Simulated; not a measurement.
## Ta_Si in SiC (P6_3mc), charge 0

How does the lattice of SiC (P6_3mc) respond to Ta_Si at charge 0, and which states lie at the filling edge? The model is a cell of 108 host atoms with 1 Si taken out and 1 Ta put in.

Method: plane-wave PAW DFT, r2SCAN; relaxation and single points of a defect supercell.

## (1) The starting structure

The cell holds 108 atoms: 53 Si, 54 C and 1 Ta. Its edges and angles: a = 9.236 Å, b = 9.236 Å, c = 15.108 Å, α = 90.0°, β = 90.0°, γ = 120.0°. It derives from SiC (space group P6_3mc). Nearest the centre at fractional (0.667, 0.667, 0.500): Ta101 at 0.00 Å, C71 at 1.89 Å, C107 at 1.89 Å, C59 at 1.89 Å, C104 at 1.89 Å, Si77 at 3.08 Å, Si53 at 3.08 Å, Si5 at 3.08 Å.

Screening for the image-charge correction: ε∞ = (7.09, 7.09, 7.35), ε0 = (10.43, 10.43, 10.95), computed on the host (DFPT, PBEsol, on the r2SCAN cell), and a cell off the functional's own equilibrium shifts the ionic part.

The cell's shortest repeat is 9.2 Å.

The run is spin-polarised, with the moment locked to 1 μB.

## (2) Relaxation, r2SCAN

Random displacements of about 0.05 Å break the site symmetry at the start, so that the relaxation can reach a distorted minimum if there is one. Forces are taken at one point at (¼, ¼, ¼). The electron count is odd, so at least one spin is unpaired; this run locks the moment at 1 μB.

q0_M1.relax/input.yaml

```yaml
crystal:
  lattice:
    - [9.23599493, 0.0, 0.0]
    - [-4.61799746, 7.99860624, 0.0]
    - [0.0, 0.0, 15.1078644]
  atoms:
    - { symbol: Si, position: [0.11111111, 0.22222222, 0.8329854] }
    - { symbol: Si, position: [0.22222222, 0.11111111, 0.3329854] }
[... 2 atom lines left out ...]
    - { symbol: Si, position: [0.0, 0.0, 0.49972248] }
[... 2 atom lines left out ...]
    - { symbol: C, position: [0.0, 0.0, 0.37436694] }
[... 2 atom lines left out ...]
    - { symbol: C, position: [0.22222222, 0.11111111, 0.54152848] }
[... 2 atom lines left out ...]
    - { symbol: Si, position: [0.22222222, 0.44444444, 0.3329854] }
    - { symbol: Si, position: [0.22222222, 0.44444444, 0.66650102] }
[... 7 atom lines left out ...]
    - { symbol: C, position: [0.22222222, 0.44444444, 0.54152848] }
[... 5 atom lines left out ...]
    - { symbol: Si, position: [0.0, 0.66666667, 0.49972248] }
[... 2 atom lines left out ...]
    - { symbol: C, position: [0.0, 0.66666667, 0.37436694] }
    - { symbol: C, position: [0.11111111, 0.88888889, 0.70799668] }
[... 1 atom line left out ...]
    - { symbol: C, position: [0.22222222, 0.77777778, 0.54152848] }
[... 5 atom lines left out ...]
    - { symbol: Si, position: [0.33333333, 0.0, 0.49972248] }
[... 3 atom lines left out ...]
    - { symbol: C, position: [0.44444444, 0.22222222, 0.70799668] }
[... 1 atom line left out ...]
    - { symbol: C, position: [0.55555556, 0.11111111, 0.54152848] }
[... 2 atom lines left out ...]
    - { symbol: Si, position: [0.55555556, 0.44444444, 0.3329854] }
    - { symbol: Si, position: [0.55555556, 0.44444444, 0.66650102] }
[... 1 atom line left out ...]
    - { symbol: Si, position: [0.33333333, 0.33333333, 0.49972248] }
[... 2 atom lines left out ...]
    - { symbol: C, position: [0.33333333, 0.33333333, 0.37436694] }
    - { symbol: C, position: [0.44444444, 0.55555556, 0.70799668] }
    - { symbol: C, position: [0.55555556, 0.44444444, 0.20799668] }
    - { symbol: C, position: [0.55555556, 0.44444444, 0.54152848] }
[... 2 atom lines left out ...]
    - { symbol: Si, position: [0.55555556, 0.77777778, 0.3329854] }
    - { symbol: Si, position: [0.55555556, 0.77777778, 0.66650102] }
[... 1 atom line left out ...]
    - { symbol: Si, position: [0.33333333, 0.66666667, 0.49972248] }
[... 2 atom lines left out ...]
    - { symbol: C, position: [0.33333333, 0.66666667, 0.37436694] }
    - { symbol: C, position: [0.44444444, 0.88888889, 0.70799668] }
    - { symbol: C, position: [0.55555556, 0.77777778, 0.20799668] }
    - { symbol: C, position: [0.55555556, 0.77777778, 0.54152848] }
[... 2 atom lines left out ...]
    - { symbol: Si, position: [0.88888889, 0.11111111, 0.3329854] }
    - { symbol: Si, position: [0.88888889, 0.11111111, 0.66650102] }
[... 1 atom line left out ...]
    - { symbol: Si, position: [0.66666667, 0.0, 0.49972248] }
[... 2 atom lines left out ...]
    - { symbol: C, position: [0.66666667, 0.0, 0.37436694] }
[... 2 atom lines left out ...]
    - { symbol: C, position: [0.88888889, 0.11111111, 0.54152848] }
[... 2 atom lines left out ...]
    - { symbol: Si, position: [0.88888889, 0.44444444, 0.3329854] }
    - { symbol: Si, position: [0.88888889, 0.44444444, 0.66650102] }
[... 1 atom line left out ...]
    - { symbol: Si, position: [0.66666667, 0.33333333, 0.49972248] }
[... 2 atom lines left out ...]
    - { symbol: C, position: [0.66666667, 0.33333333, 0.37436694] }
    - { symbol: C, position: [0.77777778, 0.55555556, 0.70799668] }
[... 1 atom line left out ...]
    - { symbol: C, position: [0.88888889, 0.44444444, 0.54152848] }
[... 2 atom lines left out ...]
    - { symbol: Si, position: [0.88888889, 0.77777778, 0.3329854] }
    - { symbol: Si, position: [0.88888889, 0.77777778, 0.66650102] }
[... 1 atom line left out ...]
    - { symbol: Ta, position: [0.66666667, 0.66666667, 0.49972248] }
[... 2 atom lines left out ...]
    - { symbol: C, position: [0.66666667, 0.66666667, 0.37436694] }
    - { symbol: C, position: [0.77777778, 0.88888889, 0.70799668] }
    - { symbol: C, position: [0.88888889, 0.77777778, 0.20799668] }
    - { symbol: C, position: [0.88888889, 0.77777778, 0.54152848] }
    - { symbol: C, position: [0.77777778, 0.88888889, 0.04152848] }
  host:
    repeats: [3, 3, 1]
    atoms:
      - { symbol: Si, position: [0.33333333, 0.66666667, 0.8329854] }
      - { symbol: Si, position: [0.66666667, 0.33333333, 0.3329854] }
      # ... 10 more atoms of the perfect host
basis:
  ecutwfc: 500
  xc_grid: 2
hamiltonian:
  xc: r2scan
  pseudopotentials: { kind: paw, paw: { folder: soft_1 } }
kpoints:
  mp_grid: { grid: [1, 1, 1], shift: [0.25, 0.25, 0.25] }
magnetization:
  spin_polarized: true
  initial_magnetization: 1
  spin_locking: { lock_magnetization: hard }
scf:
  occupations: { method: fixed }
  max_iter: 80
output:
  forces: true
  charged_corrections:
    epsilon: [7.09, 7.09, 7.35]
    static_epsilon: [10.43, 10.43, 10.95]
    defect_position: [0.666667, 0.666667, 0.499722]
relax:
  f_tol: 0.02
  max_steps: 80
  random_displacement: { amplitude: 0.05, seed: 2106 }
checkpoint:
  write: "../q0_M1.relax.run"
  compress: false
  write_wavefunctions: true
  write_every: 100000
```

Run with:

```
> dft run input.yaml --threads 4 --pin off --max-ram 15073MiB --backend cpu --events-out ev --progress --plain --runs-dir out
```

Numbers of over 12 decimals in the logs are rounded to 6 here.

What it wrote:

```text
[... repeated set-up lines and file paths are left out, and long positions are rounded to six places ...]
Warning: This run holds its total moment fixed (magnetization.spin_locking.lock_magnetization: hard) and mixes its density by anderson or broyden (scf.mixing.algorithm, typed or taken by auto). [...]
Engine: dft, aarch64-unknown-linux-gnu
Pseudopotentials: kind: paw
Pseudopotential: Si, paw, valence charge 4, recommended cutoff 500 eV (meta_gga), soft_1/Si.paw
Pseudopotential: C, paw, valence charge 4, recommended cutoff 500 eV (meta_gga), soft_1/C.paw
Pseudopotential: Ta, paw, valence charge 13, recommended cutoff 500 eV (meta_gga), soft_1/Ta.paw
Functional definition: r2SCAN
  parameter k0 = 0.174
  parameter k1 = 0.065
  parameter a1 = 4.9479
  exchange = r2scan_x(k0 = k0, k1 = k1, a1 = a1)
  correlation = r2scan_c
Crystal: 108 atoms, lattice volume = 1116.095 Å³
Basis set: ecut = 500 eV, 28399 PW (Γ), exchange–correlation on 144×144×240 points (8 copies of the dense FFT grid, shifted against one another)
Bands: 329, of which v1, the nominal top of the filled ones, is band 221 counted from 1 (220 counted from 0)
Symmetry: 1 space group operations
k-points: 1
Non-local potential: Si, projectors of the file, l = 0: 2, l = 1: 2, l = 2: 1
Non-local potential: C, projectors of the file, l = 0: 2, l = 1: 2, l = 2: 1
Non-local potential: Ta, projectors of the file, l = 0: 3, l = 1: 2, l = 2: 2, l = 3: 1
PAW form: soft (Blöchl's): semilocal exchange-correlation on the pseudo side does not see the compensation charge
PAW frozen core: Si, regenerated for the run's functional (the file was generated under x = pbe(κ = 0.804, μ = 0.219515), c = pbe(β = 0.066725))
PAW frozen core: C, regenerated for the run's functional (the file was generated under x = pbe(κ = 0.804, μ = 0.219515), c = pbe(β = 0.066725))
PAW frozen core: Ta, regenerated for the run's functional (the file was generated under x = pbe(κ = 0.804, μ = 0.219515), c = pbe(β = 0.066725))
PAW one-centre angular grid: Si, 302 points (default); XC on 160 Gauss nodes
PAW one-centre angular grid: C, 302 points (default); XC on 219 of its mesh's 2255 points in the sphere
PAW one-centre angular grid: Ta, 590 points (default); XC on 160 Gauss nodes
Initial density: superposition of atomic densities (chi_scale 0.1, normalization cell, long waves kept (reshape's long-wave potential 0.50 eV rms))
Starting moments: Σ|m| = 1 μB on 108 of 108 sites
Initial wavefunctions: pseudopotential atomic-orbital guess
Functional: x = r2scan, c = r2scan; τ floored in thin density (d = 2e-4 eV/Å³)
SCF iter   1: F=—  HF=-57510.693319 eV  |F-HF|=—  |Δ(HF+E_count)|=         —  Δρ=7.25e-2 (↑7.25e-2 ↓7.24e-2)  dr2=3.03e2  dr2_τ=7.64e0  dr2_m=1.68e-1  M=1.000 μB ∫|m|=1.016 μB  β_m=1.20  ethr=3.10e-3  ⟨swp⟩=5.0  Hψ=2234  notcnv=0  defer=210
preconditioner: auto → Resta (q_TF=auto, 2.337 Å⁻¹)  ε∞=3.9  [insulator: Δε(μ)=0.136 eV  Ē_g=13.591 eV  n_scr=244 (ndim 8)  ℏωp=23.1 eV  f_vac=0.000  ε∞_Penn≈3.9]
spin=Collinear: Resta preconditioning applied to the charge; magnetization (m = ρ↑ − ρ↓) channel mixes plain (no charge-response kernel on spin).
SCF iter   2: F=—  HF=-57451.417386 eV  |F-HF|=—  |Δ(HF+E_count)|=    5.93e1  Δρ=4.25e-2 (↑4.23e-2 ↓4.25e-2)  dr2=1.01e2  dr2_τ=3.92e-1  dr2_m=4.33e-3  M=1.000 μB ∫|m|=1.116 μB  β_m=1.20  ethr=3.10e-3  ⟨swp⟩=3.0  Hψ=1129  notcnv=0  defer=210  κ⁻¹=1.0e0(r=1)
SCF iter   3: F=—  HF=-57432.280651 eV  |F-HF|=—  |Δ(HF+E_count)|=    1.91e1  Δρ=1.68e-2 (↑1.68e-2 ↓1.58e-2)  dr2=8.49e0  dr2_τ=7.17e-2  dr2_m=1.26e-1  M=1.000 μB ∫|m|=1.188 μB  β_m=1.20  ethr=3.10e-3  ⟨swp⟩=4.0  Hψ=1590  notcnv=0  defer=211  κ⁻¹=6.9e-2(r=2)
SCF iter   4: F=—  HF=-57433.126321 eV  |F-HF|=—  |Δ(HF+E_count)|=   8.46e-1  Δρ=1.14e-2 (↑1.12e-2 ↓1.14e-2)  dr2=3.46e0  dr2_τ=2.09e-2  dr2_m=3.95e-3  M=1.000 μB ∫|m|=1.154 μB  β_m=1.20  ethr=1.92e-3  ⟨swp⟩=3.0  Hψ=1010  notcnv=0  defer=210  κ⁻¹=8.4e-3(r=3)
SCF iter   5: F=—  HF=-57433.600258 eV  |F-HF|=—  |Δ(HF+E_count)|=   4.74e-1  Δρ=4.70e-3 (↑4.70e-3 ↓4.64e-3)  dr2=6.22e-1  dr2_τ=4.11e-3  dr2_m=3.93e-3  M=1.000 μB ∫|m|=1.179 μB  β_m=1.20  ethr=7.85e-4  ⟨swp⟩=3.5  Hψ=584  notcnv=0  defer=210  κ⁻¹=1.9e-3(r=4)
SCF iter   6: F=—  HF=-57433.715068 eV  |F-HF|=—  |Δ(HF+E_count)|=   1.15e-1  Δρ=1.57e-3 (↑1.57e-3 ↓1.46e-3)  dr2=1.02e-1  dr2_τ=4.97e-4  dr2_m=1.85e-3  M=1.000 μB ∫|m|=1.160 μB  β_m=1.20  ethr=1.41e-4  ⟨swp⟩=3.5  Hψ=900  notcnv=0  defer=213  κ⁻¹=6.1e-4(r=5)
SCF iter   7: F=—  HF=-57433.724779 eV  |F-HF|=—  |Δ(HF+E_count)|=   9.71e-3  Δρ=5.62e-4 (↑5.47e-4 ↓5.62e-4)  dr2=1.02e-2  dr2_τ=1.02e-4  dr2_m=1.63e-4  M=1.000 μB ∫|m|=1.147 μB  β_m=1.20  ethr=2.30e-5  ⟨swp⟩=4.0  Hψ=905  notcnv=0  defer=213  κ⁻¹=7.6e-5(r=6)
SCF iter   8: F=—  HF=-57433.726696 eV  |F-HF|=—  |Δ(HF+E_count)|=   1.92e-3  Δρ=3.74e-4 (↑3.70e-4 ↓3.74e-4)  dr2=3.60e-3  dr2_τ=2.84e-5  dr2_m=1.50e-5  M=1.000 μB ∫|m|=1.149 μB  β_m=1.20  ethr=2.31e-6  ⟨swp⟩=2.5  Hψ=896  notcnv=0  defer=213  κ⁻¹=1.3e-5(r=7)
SCF iter   9: F=—  HF=-57433.727390 eV  |F-HF|=—  |Δ(HF+E_count)|=   6.95e-4  Δρ=1.81e-4 (↑1.81e-4 ↓1.77e-4)  dr2=8.37e-4  dr2_τ=6.62e-6  dr2_m=8.44e-6  M=1.000 μB ∫|m|=1.150 μB  β_m=1.20  ethr=8.16e-7  ⟨swp⟩=2.0  Hψ=1097  notcnv=0  defer=213  κ⁻¹=1.8e-6(r=8)
SCF iter  10: F=—  HF=-57433.727769 eV  |F-HF|=—  |Δ(HF+E_count)|=   3.78e-4  Δρ=7.05e-5 (↑7.05e-5 ↓6.84e-5)  dr2=1.86e-4  dr2_τ=1.08e-6  dr2_m=1.05e-6  M=1.000 μB ∫|m|=1.149 μB  β_m=1.20  ethr=1.90e-7  ⟨swp⟩=2.5  Hψ=889  notcnv=0  defer=213  κ⁻¹=1.1e-6(r=8)
SCF iter  11: F=—  HF=-57433.727840 eV  |F-HF|=—  |Δ(HF+E_count)|=   7.19e-5  Δρ=2.74e-5 (↑2.68e-5 ↓2.74e-5)  dr2=3.61e-5  dr2_τ=1.55e-7  dr2_m=3.62e-7  M=1.000 μB ∫|m|=1.149 μB  β_m=1.20  ethr=4.21e-8  ⟨swp⟩=2.5  Hψ=891  notcnv=0  defer=213  κ⁻¹=8.2e-6(r=8)
SCF iter  12: F=—  HF=-57433.727849 eV  |F-HF|=—  |Δ(HF+E_count)|=   8.45e-6  Δρ=1.38e-5 (↑1.38e-5 ↓1.33e-5)  dr2=8.28e-6  dr2_τ=4.58e-8  dr2_m=6.09e-8  M=1.000 μB ∫|m|=1.150 μB  β_m=1.20  ethr=2.27e-9  ⟨swp⟩=4.0  Hψ=1790  notcnv=0  κ⁻¹=3.1e-6(r=8)
SCF iter  13: F=-57433.727851 eV  HF=-57433.727850 eV  |F-HF|=7.28e-7  |Δ(HF+E_count)|=   1.49e-6  Δρ=7.50e-6 (↑7.50e-6 ↓6.24e-6)  dr2=1.92e-6  dr2_τ=1.03e-8  dr2_m=2.72e-8  M=1.000 μB ∫|m|=1.149 μB  ethr=1.88e-9  ⟨swp⟩=3.0  Hψ=1545  notcnv=0
SCF 1 converged in 13 iterations: F = -57433.727851 eV  dr2 = 1.92e-6
  greatest PAW one-centre occupation: 1.000 electrons in one spin orbital (limit 2), on the Ta atom at site 100 (counted from 0), in its partial waves of l = 0
[...]
SCF iter   1: F=—  HF=-57438.529450 eV  |F-HF|=—  |Δ(HF+E_count)|=         —  Δρ=8.37e-5 (↑8.37e-5 ↓7.47e-5)  dr2=1.48e-4  dr2_τ=2.96e-4  dr2_m=1.32e-5  M=1.000 μB ∫|m|=1.157 μB  β_m=1.20  ethr=5.80e-7  ⟨swp⟩=5.0  Hψ=1255  notcnv=0  defer=213
SCF iter   2: F=—  HF=-57438.529845 eV  |F-HF|=—  |Δ(HF+E_count)|=   3.94e-4  Δρ=6.19e-5 (↑6.19e-5 ↓5.17e-5)  dr2=8.23e-5  dr2_τ=9.00e-7  dr2_m=1.91e-6  M=1.000 μB ∫|m|=1.157 μB  β_m=1.20  ethr=3.36e-8  ⟨swp⟩=2.5  Hψ=1114  notcnv=0  defer=212  κ⁻¹=1.0e0(r=1)
SCF iter   3: F=—  HF=-57438.529391 eV  |F-HF|=—  |Δ(HF+E_count)|=   4.53e-4  Δρ=4.22e-5 (↑4.22e-5 ↓3.78e-5)  dr2=4.38e-5  dr2_τ=4.70e-7  dr2_m=1.88e-7  M=1.000 μB ∫|m|=1.157 μB  β_m=1.20  ethr=1.87e-8  ⟨swp⟩=2.5  Hψ=891  notcnv=0  defer=204  κ⁻¹=3.6e-2(r=2)
SCF iter   4: F=—  HF=-57438.529393 eV  |F-HF|=—  |Δ(HF+E_count)|=   1.26e-6  Δρ=2.05e-5 (↑1.59e-5 ↓2.05e-5)  dr2=1.06e-5  dr2_τ=1.20e-7  dr2_m=9.90e-8  M=1.000 μB ∫|m|=1.157 μB  β_m=1.20  ethr=9.94e-9  ⟨swp⟩=2.0  Hψ=895  notcnv=0  defer=204  κ⁻¹=6.8e-3(r=3)
SCF iter   5: F=—  HF=-57438.529395 eV  |F-HF|=—  |Δ(HF+E_count)|=   2.64e-6  Δρ=4.85e-6 (↑4.19e-6 ↓4.85e-6)  dr2=6.86e-7  dr2_τ=9.75e-9  dr2_m=2.15e-8  M=1.000 μB ∫|m|=1.157 μB  β_m=1.20  ethr=2.41e-9  ⟨swp⟩=2.0  Hψ=895  notcnv=0  defer=204  κ⁻¹=5.2e-4(r=4)
SCF iter   6: F=—  HF=-57438.529395 eV  |F-HF|=—  |Δ(HF+E_count)|=   2.31e-7  Δρ=2.91e-6 (↑2.91e-6 ↓2.56e-6)  dr2=2.30e-7  dr2_τ=2.74e-9  dr2_m=3.92e-9  M=1.000 μB ∫|m|=1.157 μB  β_m=1.20  ethr=1.56e-10  ⟨swp⟩=2.5  Hψ=896  notcnv=0  defer=204  κ⁻¹=2.6e-4(r=5)
SCF iter   7: F=—  HF=-57438.529396 eV  |F-HF|=—  |Δ(HF+E_count)|=   6.38e-8  Δρ=1.80e-6 (↑1.80e-6 ↓1.71e-6)  dr2=9.07e-8  dr2_τ=6.42e-10  dr2_m=4.56e-10  M=1.000 μB ∫|m|=1.157 μB  β_m=1.20  ethr=2.27e-11  ⟨swp⟩=4.5  Hψ=1773  notcnv=0  κ⁻¹=3.4e-5(r=6)
SCF iter   8: F=—  HF=-57438.529396 eV  |F-HF|=—  |Δ(HF+E_count)|=   2.64e-8  Δρ=6.38e-7 (↑4.53e-7 ↓6.38e-7)  dr2=8.09e-9  dr2_τ=2.21e-10  dr2_m=9.30e-10  M=1.000 μB ∫|m|=1.157 μB  β_m=1.20  ethr=2.06e-11  ⟨swp⟩=3.5  Hψ=1549  notcnv=0  κ⁻¹=1.0e-5(r=7)
SCF iter   9: F=-57438.529396 eV  HF=-57438.529396 eV  |F-HF|=6.77e-10  |Δ(HF+E_count)|=   7.25e-9  Δρ=3.99e-7 (↑3.99e-7 ↓2.61e-7)  dr2=2.31e-9  dr2_τ=8.36e-11  dr2_m=3.83e-10  M=1.000 μB ∫|m|=1.157 μB  ethr=1.83e-12  ⟨swp⟩=3.5  Hψ=1541  notcnv=0
SCF 9 converged in 9 iterations: F = -57438.529396 eV  dr2 = 2.31e-9
relax step   9: F+E_penalty+E_count = -57438.52939556 eV  Δ(F+E_penalty+E_count) = -1.560e-4 eV  max|allowed force component| = 1.536e-2 eV/Å  Δτ_max = 0.0034 Å  (9 SCF iters, accepted)
NSCF: frozen V_eff on 1 k-points
the band table was solved once a step of the walk had ended and its energy, with any forces and stress, was formed, with the checks that follow a solve (3451 applications of the Hamiltonian). They found nothing against the state; [...]
iter 1 solved again at ethr=1.00e-12 eV; its pass at ethr=3.10e-3 eV (dr2=2.34e-9 eV) is discarded
SCF iter   1: F=—  HF=-57438.529396 eV  |F-HF|=—  |Δ(HF+E_count)|=         —  Δρ=4.00e-7 (↑4.00e-7 ↓2.62e-7)  dr2=2.31e-9  dr2_τ=8.37e-11  dr2_m=3.85e-10  M=1.000 μB ∫|m|=1.157 μB  β_m=1.20  ethr=1.00e-12  ⟨swp⟩=2.0  Hψ=2087  notcnv=0
SCF iter   2: F=-57438.529396 eV  HF=-57438.529396 eV  |F-HF|=1.31e-10  |Δ(HF+E_count)|=   1.55e-9  Δρ=3.62e-7 (↑3.62e-7 ↓2.09e-7)  dr2=2.19e-9  dr2_τ=3.07e-11  dr2_m=1.30e-10  M=1.000 μB ∫|m|=1.157 μB  ethr=1.00e-12  ⟨swp⟩=3.0  Hψ=1108  notcnv=0
SCF 10 converged in 2 iterations: F = -57438.529396 eV  dr2 = 2.19e-9
NSCF: frozen V_eff on 1 k-points
the band table was solved once a step of the walk had ended and its energy, with any forces and stress, was formed, with the checks that follow a solve (2112 applications of the Hamiltonian). They found nothing against the state; [...]
SCF converged after 2 iterations
Stability not checked: this state was not tested for a lower state beside it, because the mixer in use, unlike msr1, does not test its closes by its own steps (another_mixer; see scf.mixing.algorithm and scf.lower_state_search)
Magnetization: 1.0000 μB (221.0000 up, 220.0000 down)
Absolute magnetization: 1.1607 μB (∫|ρ↑−ρ↓|, with the PAW one-centre terms)
Spin contamination: 0.0046 ħ² per cell (⟨S²⟩ above its minimum at these occupations)
Per-site moments (μB) at R_I (Å): [(9.503229075821176e-5, 0.776098), (0.000594974, 0.775399), (0.00140614, 0.776203), [... 105 left out ...]
Free energy (F): -57438.529396 eV
Harris-Foulkes:  -57438.529396 eV  (|F-HF|=1.31e-10)
Internal energy: -57438.529396 eV  (E = F + TS)
E sigma→0 (E₀):  -57438.529396 eV
Fermi energy:    11.897594 (↑ 11.897594, ↓ 9.270681) eV
--- Per-component energies (eV) ---
  E_band       = 1199.223251
  E_kinetic    = 7578.919248
  E_local      = -6298.133516  (includes V_loc(G=0)·N_el)
  E_nonlocal   = 2351.055161
  E_hartree    = 2223.137798
  E_xc         = -5735.294366
  E_vxc        = -6577.216317  (∫ρ·V_xc dr)
  E_paw        = -41290.231278  (= ΣΔE_a)
  E_vpaw       = -608.796613  (= ΣTr[D̂ρ^β])
  E_aug_tail   = 0.000847  (compensation charges beyond the density's cutoff)
  E_vtau       = 307.118997  (kinetic-family band-sum trace: ∫τ·v_τ [+ j·A + Jᵃ·Aᵃ] dr)
  E_ewald      = -16261.838008
  E_core_change = -6.145282  (= ΣΔE_core)
  E_smearing   = -0.000000  (= −TS)
  E_closure    = -0.000000  (closes the sum)
  Σ components = -57438.529396   (vs F -57438.529396, Δ=0.00e0)
--- Forces (eV/Å), atoms counted from 1 ---
  atom   1  Si     0.00003970    -0.00121394    -0.00003734
  atom   2  Si     0.00011380     0.00027051    -0.00091828
  [... 2 atoms left out ...]
  atom   5  Si     0.00018946    -0.00110755     0.00066354
  [... 47 atoms left out ...]
  atom  53  Si    -0.00555181    -0.00160409    -0.00467178
  [... 5 atoms left out ...]
  atom  59  C      0.00825334     0.00973673    -0.00302626
  [... 5 atoms left out ...]
  atom  65  Si    -0.00435414    -0.00212998    -0.00267273
  [... 5 atoms left out ...]
  atom  71  C      0.00262673     0.00438966    -0.00180405
  [... 5 atoms left out ...]
  atom  77  Si    -0.00010155     0.00073276     0.00308694
  [... 11 atoms left out ...]
  atom  89  Si     0.00121562     0.00255861    -0.00174015
  [... 11 atoms left out ...]
  atom 101  Ta    -0.01106789    -0.01540401    -0.00318678
  [... 2 atoms left out ...]
  atom 104  C      0.00025728     0.00125892     0.00780063
  [... 2 atoms left out ...]
  atom 107  C      0.01170564    -0.00271345     0.00749214
  [... 1 atom left out ...]
  max |Σ_I F_I| component: 7.34e-2 eV/Å
--- Band table (eV) ---
  k-point 0 ↑: bands = ["-58.7998", "-24.9897", "-24.9625", "-24.9012", [... 321 left out ...] "18.2721", "18.2989", "18.3370", "18.3578"]
  k-point 0 ↓: bands = ["-58.5374", "-24.8650", "-24.4463", "-24.3616", [... 321 left out ...] "18.2840", "18.3075", "18.3459", "18.3709"]
--- Relaxed structure (9 steps of the walk, 8 accepted, 0 SCFs on fresh bases) ---
  F+E_penalty+E_count = -57438.52939556 eV   max|allowed force component| = 1.536e-2 eV/Å
  atoms:
    - { symbol: Si, position: [0.111549, 0.221430, 0.833121] }
    - { symbol: Si, position: [0.221267, 0.111172, 0.332930] }
    [... 2 atoms left out ...]
    - { symbol: Si, position: [0.002087, 0.001395, 0.500588] }
    [... 47 atoms left out ...]
    - { symbol: Si, position: [0.331545, 0.330831, 0.500637] }
    [... 5 atoms left out ...]
    - { symbol: C, position: [0.550021, 0.429519, 0.546284] }
    [... 5 atoms left out ...]
    - { symbol: Si, position: [0.330252, 0.667190, 0.500187] }
    [... 5 atoms left out ...]
    - { symbol: C, position: [0.547604, 0.785846, 0.544484] }
    [... 5 atoms left out ...]
    - { symbol: Si, position: [0.665703, 0.002897, 0.500117] }
    [... 11 atoms left out ...]
    - { symbol: Si, position: [0.666166, 0.330854, 0.499913] }
    [... 11 atoms left out ...]
    - { symbol: Ta, position: [0.666416, 0.666733, 0.495674] }
    [... 2 atoms left out ...]
    - { symbol: C, position: [0.663847, 0.668069, 0.361440] }
    [... 2 atoms left out ...]
    - { symbol: C, position: [0.903482, 0.782996, 0.546394] }
    [... 1 atom left out ...]
```

Run time: 14 min. Hardware: 4 threads of Arm Neoverse V1, shared host; peak memory 5.4 GiB; 55 min of CPU time.

(Part 1 of 2 ends here.)

[Logs are printed without paths, hosts, clocks, repeated set-up lines and the standing remarks that a program may print on its own settings, such as how far it seeks lower states.]

[Hosts, paths, dates, database ids (printed as entryN), source tags and the programs' standing remarks are cut or masked in the printed files.]

[A defect's name tells the site on which it was built; relaxed atoms can leave that site.]

[For some hosts the program warned that the k-mesh of the response run may be too coarse for force constants and the static dielectric constant; such warnings are not shown here.]
